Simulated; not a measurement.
# MoSe2: optical spectrum from first principles

Wanted: where MoSe2 starts to absorb, how strongly, and its refractive index. The cell comes from an older database entry, whose edges can differ from later determinations, mostly by under a per cent.

Method: DFT, PBE, plane-wave PAW, default files, scalar-relativistic, independent-particle optical response without local fields.

The database entry behind the starting cell has ideal inner coordinates that were not refined, so it need not match the best structure at ambient conditions.

## Step 1: Starting point

It takes space group P6_3/mmc (No. 194, hexagonal). Conventional cell: a = 3.288 Å, b = 3.288 Å, c = 12.900 Å, α = 90.00°, β = 90.00°, γ = 120.00°. Nearest to Mo lie 6 Se at 2.49 Å. Nearest to Se lie 3 Mo at 2.49 Å. Farther neighbours and most contacts between anions are not listed.

Coordinates:

```cif
data_structure
_symmetry_space_group_name_H-M 'P 1'
_symmetry_Int_Tables_number 1
_cell_length_a 3.2880
_cell_length_b 3.2880
_cell_length_c 12.9000
_cell_angle_alpha 90.000
_cell_angle_beta 90.000
_cell_angle_gamma 120.000
_cell_volume 120.78
loop_
_atom_site_label
_atom_site_type_symbol
_atom_site_fract_x
_atom_site_fract_y
_atom_site_fract_z
_atom_site_occupancy
Mo1 Mo 0.66667 0.33333 0.75000 1
Mo2 Mo 0.33333 0.66667 0.25000 1
Se3 Se 0.66667 0.33333 0.37500 1
Se4 Se 0.33333 0.66667 0.87500 1
Se5 Se 0.66667 0.33333 0.12500 1
Se6 Se 0.33333 0.66667 0.62500 1
```

## Step 2: Ground state and bands

First the ground state: is it a metal or has it a gap?

This step: DFT, PBE, plane-wave PAW, default files, scalar-relativistic, ground state.

Contents of input.yaml:

```yaml
crystal:
  lattice:
    - [3.288, 0.0, 0.0]
    - [-1.644, 2.8474915276, 0.0]
    - [0.0, 0.0, 12.9]
  atoms:
    - { symbol: Mo, position: [0.6666666667, 0.3333333333, 0.75] }
    - { symbol: Mo, position: [0.3333333333, 0.6666666667, 0.25] }
    - { symbol: Se, position: [0.6666666667, 0.3333333333, 0.375] }
    - { symbol: Se, position: [0.3333333333, 0.6666666667, 0.875] }
    - { symbol: Se, position: [0.6666666667, 0.3333333333, 0.125] }
    - { symbol: Se, position: [0.3333333333, 0.6666666667, 0.625] }
kpoints:
  mp_grid: { grid: [8, 8, 2] }
  band_path:
    path:
      - [[0.0, 0.0, 0.0], [0.5, 0.0, 0.0], [0.33333333, 0.33333333, 0.0], [0.0, 0.0, 0.0], [0.0, 0.0, 0.5], [0.5, 0.0, 0.5], [0.33333333, 0.33333333, 0.5], [0.0, 0.0, 0.5]]
      - [[0.5, 0.0, 0.5], [0.5, 0.0, 0.0]]
      - [[0.33333333, 0.33333333, 0.0], [0.33333333, 0.33333333, 0.5]]
    npoints: 7
scf:
  occupations: { method: fermi_dirac, width: 0.05 }
  n_extra_bands: 10
hamiltonian:
  xc: pbe
  pseudopotentials: { kind: paw }
output:
  forces: true
  stress: true
  populations: true
  write_bands: true
  write_density: true
  write_potential: true
  elf: true
  volumetric_format: npy
```

Command:

```
$ dft run input.yaml --threads 4 --pin off --max-ram 8192MiB --backend cpu --events-out ev --progress --plain --runs-dir out
```

Numbers of over 12 decimals in the logs are rounded to 6 here.

The program printed:

```text
scf.n_extra_bands = 10 over 46 filled bands (N_el = 92.0): the run solves 56 bands
Engine: dft, aarch64-unknown-linux-gnu
Pseudopotentials: kind: paw
Pseudopotential: Mo, paw, valence charge 14, recommended cutoff 420 eV (normal), Mo.paw
Pseudopotential: Se, paw, valence charge 16, recommended cutoff 420 eV (normal), Se.paw
Functional definition: PBE
  parameter kappa = 0.804
  parameter beta = 0.066725
  exchange = pbe_x(kappa = kappa, mu = beta*pi^2/3)
  correlation = pbe_c(beta = beta)
Crystal: 6 atoms, lattice volume = 120.777 Å³
Basis set: ecut = 420 eV, 2395 PW (Γ), exchange–correlation on 48×48×180 points (8 copies of the dense FFT grid, shifted against one another)
Bands: 56, of which v1, the nominal top of the filled ones, is band 46 counted from 1 (45 counted from 0)
Symmetry: 24 space group operations
Space group: P63/mmc (ITA 194), of the structure as read, at distance tolerance 4.9e-5 Å
k-points: 20 of 128
Non-local potential: Mo, projectors of the file, l = 0: 3, l = 1: 2, l = 2: 2, l = 3: 1
Non-local potential: Se, projectors of the file, l = 0: 2, l = 1: 2, l = 2: 3, l = 3: 1
PAW form: soft (Blöchl's): semilocal exchange-correlation on the pseudo side does not see the compensation charge
PAW one-centre angular grid: Mo, 590 points (default); XC on 64 Gauss nodes
PAW one-centre angular grid: Se, 590 points (default); XC on 64 Gauss nodes
Initial density: superposition of atomic densities (neutral atoms: chi_scale 0, normalization atom), corrected by the library's trained network
Initial wavefunctions: pseudopotential atomic-orbital guess
Functional: x = pbe(κ = 0.804, μ = 0.219515), c = pbe(β = 0.066725)
SCF iter   1: F=—  HF=-31792.205836 eV  |F-HF|=—  |Δ(HF+E_count)|=         —  Δρ=4.89e-3  dr2=7.83e-3  ethr=1.77e-3  ⟨swp⟩=6.2  Hψ=3944  notcnv=0  defer=1
preconditioner: auto → Resta (q_TF=auto, 2.607 Å⁻¹)  ε∞=6.3  [insulator: Δε(μ)=0.945 eV  Ē_g=8.801 eV  σ=0.050 eV  W_gap=1.00  n_scr=40 (ndim 8)  ℏωp=20.3 eV  f_vac=0.059  D(μ)=0.00/eV (n_scr^D=0)  ε∞_Penn≈6.3]
SCF iter   2: F=—  HF=-31792.214844 eV  |F-HF|=—  |Δ(HF+E_count)|=   9.01e-3  Δρ=2.81e-3  dr2=2.44e-3  ethr=8.51e-6  ⟨swp⟩=2.0  Hψ=1725  notcnv=0  defer=10
SCF iter   3: F=—  HF=-31792.218891 eV  |F-HF|=—  |Δ(HF+E_count)|=   4.05e-3  Δρ=9.67e-4  dr2=1.74e-3  ethr=2.65e-6  ⟨swp⟩=2.1  Hψ=1532  notcnv=0  defer=10
SCF iter   4: F=—  HF=-31792.218887 eV  |F-HF|=—  |Δ(HF+E_count)|=   3.95e-6  Δρ=1.13e-4  dr2=9.24e-6  ethr=1.89e-6  ⟨swp⟩=2.2  Hψ=1343  notcnv=0  defer=10
SCF iter   5: F=—  HF=-31792.218878 eV  |F-HF|=—  |Δ(HF+E_count)|=   8.68e-6  Δρ=3.59e-5  dr2=1.71e-6  ethr=1.00e-8  ⟨swp⟩=2.0  Hψ=1915  notcnv=0  defer=10
SCF iter   6: F=—  HF=-31792.218879 eV  |F-HF|=—  |Δ(HF+E_count)|=   1.37e-6  Δρ=9.33e-6  dr2=2.78e-7  ethr=1.85e-9  ⟨swp⟩=2.0  Hψ=1474  notcnv=0  defer=10
SCF iter   7: F=-31792.218879 eV  HF=-31792.218879 eV  |F-HF|=7.35e-9  |Δ(HF+E_count)|=   1.04e-7  Δρ=2.78e-6  dr2=1.78e-8  ethr=1.09e-10  ⟨swp⟩=12.8  Hψ=8086  notcnv=0
SCF 1 converged in 7 iterations: F = -31792.218879 eV  dr2 = 1.78e-8
  greatest PAW one-centre occupation: 1.000 electrons in one spin orbital (limit 2), on the Se atom at site 4 (counted from 0), in its partial waves of l = 2
NSCF: frozen V_eff on 66 k-points
SCF converged after 7 iterations
Free energy (F): -31792.218879 eV
Harris-Foulkes:  -31792.218879 eV  (|F-HF|=7.35e-9)
Internal energy: -31792.218874 eV  (E = F + TS)
E sigma→0 (E₀):  -31792.218877 eV
Entropy (-TS):   -0.000005 eV (-0.001 meV/atom)
Fermi energy:    12.990417 eV
--- Per-component energies (eV) ---
  E_band       = -1628.646744
  E_kinetic    = 1365.639292
  E_local      = -12145.325381  (includes V_loc(G=0)·N_el)
  E_nonlocal   = -2095.765457
  E_hartree    = 5758.084055
  E_xc         = -788.295579
  E_vxc        = -856.830936  (∫ρ·V_xc dr)
  E_paw        = -14048.187101  (= ΣΔE_a)
  E_vpaw       = 587.482255  (= ΣTr[D̂ρ^β])
  E_aug_tail   = -0.002290  (compensation charges beyond the density's cutoff)
  E_ewald      = -9838.366413
  E_smearing   = -0.000005  (= −TS)
  E_closure    = 0.000000  (closes the sum)
  Σ components = -31792.218879   (vs F -31792.218879, Δ=0.00e0)
--- Forces (eV/Å), atoms counted from 1 ---
  atom   1  Mo     0.00000000     0.00000000     0.00000000
  atom   2  Mo    -0.00000000    -0.00000000    -0.00000000
  atom   3  Se     0.00000000    -0.00000000     1.10228760
  atom   4  Se     0.00000000     0.00000000     1.10228760
  atom   5  Se    -0.00000000    -0.00000000    -1.10228760
  atom   6  Se     0.00000000     0.00000000    -1.10228760
  max |Σ_I F_I| component: 6.94e-18 eV/Å
--- Stress (GPa, compression-positive) ---
        6.231510       0.000000      -0.000000
        0.000000       6.231510       0.000000
       -0.000000       0.000000      11.648406
  P = ⅓ Tr σ = 8.0371 GPa (80.371 kbar)
--- Band table (eV; the first three rows and the last of 20) ---
  k-point 0: bands = [... 42 lower, 10.7573, 11.5061, 11.7089, 12.5872, 14.9951, 14.9951, 15.0458, 15.0458, ... 6 higher]
  k-point 1: bands = [... 42 lower, 10.7379, 10.7379, 12.3914, 12.3914, 15.0125, 15.0125, 15.0125, 15.0125, ... 6 higher]
  k-point 2: bands = [... 42 lower, 10.8328, 11.5119, 11.8761, 12.1941, 14.5585, 14.5703, 14.7270, 14.9055, ... 6 higher]
  k-point 19: bands = [... 42 lower, 10.0850, 10.0850, 11.8884, 11.8884, 13.6442, 13.6442, 14.8655, 14.8655, ... 6 higher]
--- Löwdin populations: 6 sites ---
  site symbol       q [e]
     0     Mo     13.7915
     1     Mo     13.7915
     2     Se     16.0185
     3     Se     16.0185
     4     Se     16.0185
     5     Se     16.0185
  spilling = 0.003726 (of n_electrons = 92.000000)
```

The job ended after 4.5 s (4 threads of Arm Neoverse V2, shared host; peak memory 0.59 GiB; 16 s of CPU time).

Reading the cycles: dr2 is the Hartree energy of the density residual (eV), the measure of convergence; HF is the Harris–Foulkes estimate of the energy, which meets the free energy F at convergence.

This step gave:

* free energy: -31792.2189 eV
* Fermi energy: 12.99 eV
* gap by band count: 0.9385 eV
* electrons: 92
* symmetry operations: 24
* pressure: 8.037 GPa
* volume: 120.8 Å³
* gap on the path: 0.8575 eV
* least direct gap on the path: 1.377 eV

There is a gap, 0.86 eV on the path, so no carriers' term is needed. The cell is left with a pressure of 8.0 GPa and forces up to 1.10 eV/Å, as it stands unrelaxed at this level.

The electronic bands at the labelled points (eV, zero at the Fermi level; v1 is the highest filled band, c1 the lowest empty one):

```tsv
point	v4	v3	v2	v1	c1	c2	c3	c4
Γ	-2.23	-1.48	-1.28	-0.40	2.00	2.00	2.06	2.06
0.43 of the way	-2.35	-1.63	-1.51	-1.45	0.90	1.46	1.50	1.68
M	-1.80	-1.73	-1.62	-1.61	0.96	1.01	1.33	1.59
0.43 of the way	-2.90	-2.52	-1.38	-1.20	0.91	1.02	1.54	1.75
K	-2.87	-2.87	-1.06	-0.89	0.48	0.48	1.36	2.27
0.57 of the way	-1.94	-1.67	-1.60	-1.48	0.63	1.22	1.34	1.37
Γ	-2.23	-1.48	-1.28	-0.40	2.00	2.00	2.06	2.06
0.57 of the way	-2.24	-2.14	-0.84	-0.46	2.01	2.01	2.04	2.04
A	-2.25	-2.25	-0.60	-0.60	2.02	2.02	2.02	2.02
0.43 of the way	-2.10	-2.10	-1.44	-1.44	1.18	1.18	1.60	1.60
L	-1.71	-1.71	-1.66	-1.66	0.98	0.98	1.47	1.47
0.43 of the way	-2.74	-2.74	-1.28	-1.28	0.97	0.97	1.63	1.63
H	-3.01	-3.01	-0.99	-0.99	0.49	0.49	1.81	1.81
0.43 of the way	-2.04	-2.04	-1.68	-1.68	0.77	0.77	1.34	1.34
A	-2.25	-2.25	-0.60	-0.60	2.02	2.02	2.02	2.02
jump to L	-1.71	-1.71	-1.66	-1.66	0.98	0.98	1.47	1.47
0.57 of the way	-1.78	-1.71	-1.63	-1.63	0.97	1.00	1.36	1.57
M	-1.80	-1.73	-1.62	-1.61	0.96	1.01	1.33	1.59
jump to K	-2.87	-2.87	-1.06	-0.89	0.48	0.48	1.36	2.27
0.43 of the way	-2.92	-2.92	-1.05	-0.92	0.49	0.49	1.45	2.23
H	-3.01	-3.01	-0.99	-0.99	0.49	0.49	1.81	1.81
```

Electrostatic potential energy in the ac plane at fractional y = 0.333, with atoms of Mo and Se within 0.2 Å of it. With pseudopotentials it is smooth inside the atoms' cores, unlike the true potential.

Ten even steps from '0' (-39 eV) to '9' (17 eV), each cell a mean:
```
99999999999999999
99888999999999999
87777889999999999
88777888888888888
88999887532223467
78999874000000025
88999875200000036
88888888765555678
87777789999999998
88777889999999999
99999999999999999
99999999999999999
99999999999999999
99999998766666678
89999986567777656
89999986566776557
88888888776666788
77666788899999988
87767788888888888
88888888666666678
89999986567777656
89999986567776557
99999999877777789
99999999999999999
```
Atoms in or near the plane, at fractional coordinates: Mo at (0.67, 0.75), Se at (0.67, 0.38), Se at (0.67, 0.12).

Valence density in the ac plane at fractional y = 0.333, with atoms of Mo and Se within 0.2 Å of it. It is the smooth field of the valence electrons, not physical close to the nuclei.

Ten steps, logarithmic in the rise over the least value, from '0' (0 e/Å³) to '9' (28 e/Å³), each cell a mean:
```
00000000000000000
01111100000000000
11222111100000011
12222111111111111
11111112344554322
11111123566666542
11111113456666542
11111111223333221
12222211111111111
11121111000000001
00000000000000000
00000000000000000
00000000011111000
00000011234443321
11000112468998532
11101122357887532
11111111222332221
12222211111111111
11222111111111111
11111112234444322
11001122468998532
10000112357887532
00000001122332211
00000000000000000
```
Atoms in or near the plane, at fractional coordinates: Mo at (0.67, 0.75), Se at (0.67, 0.38), Se at (0.67, 0.12).

## Step 3: Spectrum

The spectrum is a sum over vertical transitions between filled and empty bands at the fixed density, so many empty bands are needed.

This step: DFT, PBE, plane-wave PAW, default files, scalar-relativistic, independent-particle optical response without local fields.

input.yaml, the sections that differ from step 2:

```yaml
kpoints:
  mp_grid: { grid: [8, 8, 2] }
scf:
  occupations: { method: fixed }
output:
  optics:
    e_range: [0, 20]
    de: 0.05
    sigma: 0.1
    nscf_kmesh: { grid: [9, 9, 2] }
    bands: { spectra_wanted_up_to: 20 }
# crystal, hamiltonian: as in step 2
```

The program printed:

```text
[...]
Crystal: 6 atoms, lattice volume = 120.777 Å³
Basis set: ecut = 420 eV, 2395 PW (Γ)
Bands: 56, of which v1, the nominal top of the filled ones, is band 46 counted from 1 (45 counted from 0)
Symmetry: 24 space group operations
[...]
k-points: 20 of 128
[...]
SCF iter   1: F=—  HF=-31792.205844 eV  |F-HF|=—  |Δ(HF+E_count)|=         —  Δρ=4.89e-3  dr2=7.81e-3  ethr=1.77e-3  ⟨swp⟩=4.9  Hψ=3430  notcnv=0  defer=141
[...]
SCF iter  10: F=-31792.218890 eV  HF=-31792.218890 eV  |F-HF|=3.64e-11  |Δ(HF+E_count)|=  5.28e-10  Δρ=8.59e-8  dr2=7.88e-12  ethr=1.00e-12  ⟨swp⟩=9.0  Hψ=4542  notcnv=0
SCF 1 converged in 10 iterations: F = -31792.218890 eV  dr2 = 7.88e-12
[...]
NSCF: frozen V_eff on 24 k-points
[...]
output.optics: what the bands over the 112 summed would add to eps1, eps2 and the energy-loss function is held between a lower and an upper bound (7 Lanczos steps). eps1, eps2 and their loss function (loss_summed_bands) are given on every row as the summed bands alone make them. Along an axis, on a row where the two bounds hold the loss function to about 1 % of the greater of itself and 0.5 % of |1/eps|, its cell (loss_completed) is given, with the completed eps1 and eps2 that it is formed of (a cell that is left empty reads nan in the table and null in the record). The two bounds hold it so along every axis on all 401 rows up to 20.000 eV. [rest of the remark cut]
SCF converged after 10 iterations
Free energy (F): -31792.218890 eV
[...]
Internal energy: -31792.218890 eV  (E = F + TS)
E sigma→0 (E₀):  -31792.218890 eV
Fermi energy:    12.587282 eV
[...]
--- Band table (eV; the first three rows and the last of 20) ---
  k-point 0: bands = [... 42 lower, 10.7573, 11.5061, 11.7090, 12.5873, 14.9952, 14.9952, 15.0459, 15.0459, ... 6 higher]
  k-point 1: bands = [... 42 lower, 10.7380, 10.7380, 12.3914, 12.3914, 15.0125, 15.0125, 15.0125, 15.0125, ... 6 higher]
  k-point 2: bands = [... 42 lower, 10.8328, 11.5119, 11.8761, 12.1941, 14.5586, 14.5703, 14.7270, 14.9055, ... 6 higher]
  k-point 19: bands = [... 42 lower, 10.0851, 10.0851, 11.8884, 11.8884, 13.6443, 13.6443, 14.8655, 14.8655, ... 6 higher]
```

The job ended after 96 s (4 threads; peak memory 1.7 GiB).

This step gave:

| Item | Value |
| --- | --- |
| electronic dielectric constant ε∞, mean over x, y and z (by symmetry where fewer were run) | 15.03 |
| absorption onset, first axis (α over 10⁴ cm⁻¹, or the direct gap if that lies higher) | 1.377 eV |
| main peak of Im epsilon, first axis | 2.772 eV |
| photocurrent from vertical transitions in a film 500 nm thick on a perfect mirror (two passes), AM1.5G, no front reflection, all carriers collected | 33.69 mA/cm² |
| least direct gap on the mesh | 1.377 eV |
| bands summed | 112 |
| spectra valid up to | 30.32 eV |
| program's estimate of the k-sum error in Im epsilon | 0.06 % |
| electrons in the f-sum | 47.69 |

The Im ε has structure finer than the step of the table below, so its rows give means over 1 eV, whole bins alone (the curve runs from 0 to 20 eV). Peaks (eV: height): E ∥ x or y 2.8: 29.5, 4.2: 20.2, 9.9: 6.32; E ∥ z 2.4: 8.32, 4.8: 24.9, 5.5: 19.8, 8.8: 10.1.

Im ε against photon energy; means over each step:

```tsv
photon energy (eV)	E ∥ x or y	E ∥ z
1	0.553	2.2e-4
2	13.1	2.34
3	22.9	5.58
4	16.1	6.96
5	11.8	19.6
6	7.89	9.81
7	4.08	6.53
8	2.23	6.75
9	3.76	8.38
10	5.50	5.84
11	4.46	4.38
12	2.89	2.48
13	2.37	1.90
14	2.05	2.34
15	1.57	1.66
16	1.12	0.891
17	0.903	0.616
18	0.594	0.415
19	0.464	0.389
```

Re ε against photon energy:

```tsv
photon energy (eV)	E ∥ x or y	E ∥ z
0	17.3	10.5
1	19.8	11.1
2	25.9	15.0
3	3.52	9.99
4	4.16	11.2
5	-2.37	1.71
6	-3.33	-3.26
7	-2.88	1.59
8	-0.395	2.01
9	1.51	-1.70
10	-0.282	-2.46
11	-1.57	-2.44
12	-2.03	-2.63
13	-1.50	-1.40
14	-1.11	-0.861
15	-1.09	-1.65
16	-0.962	-1.47
17	-0.896	-1.02
18	-0.626	-0.631
19	-0.441	-0.353
20	-0.220	-0.227
```

(Part 1 of 2 ends here.)

[Logs are printed without paths, hosts, clocks, repeated set-up lines and the standing remarks that a program may print on its own settings, such as how far it seeks lower states.]

[Hosts, paths, dates, database ids (printed as entryN), source tags and the programs' standing remarks are cut or masked in the printed files.]
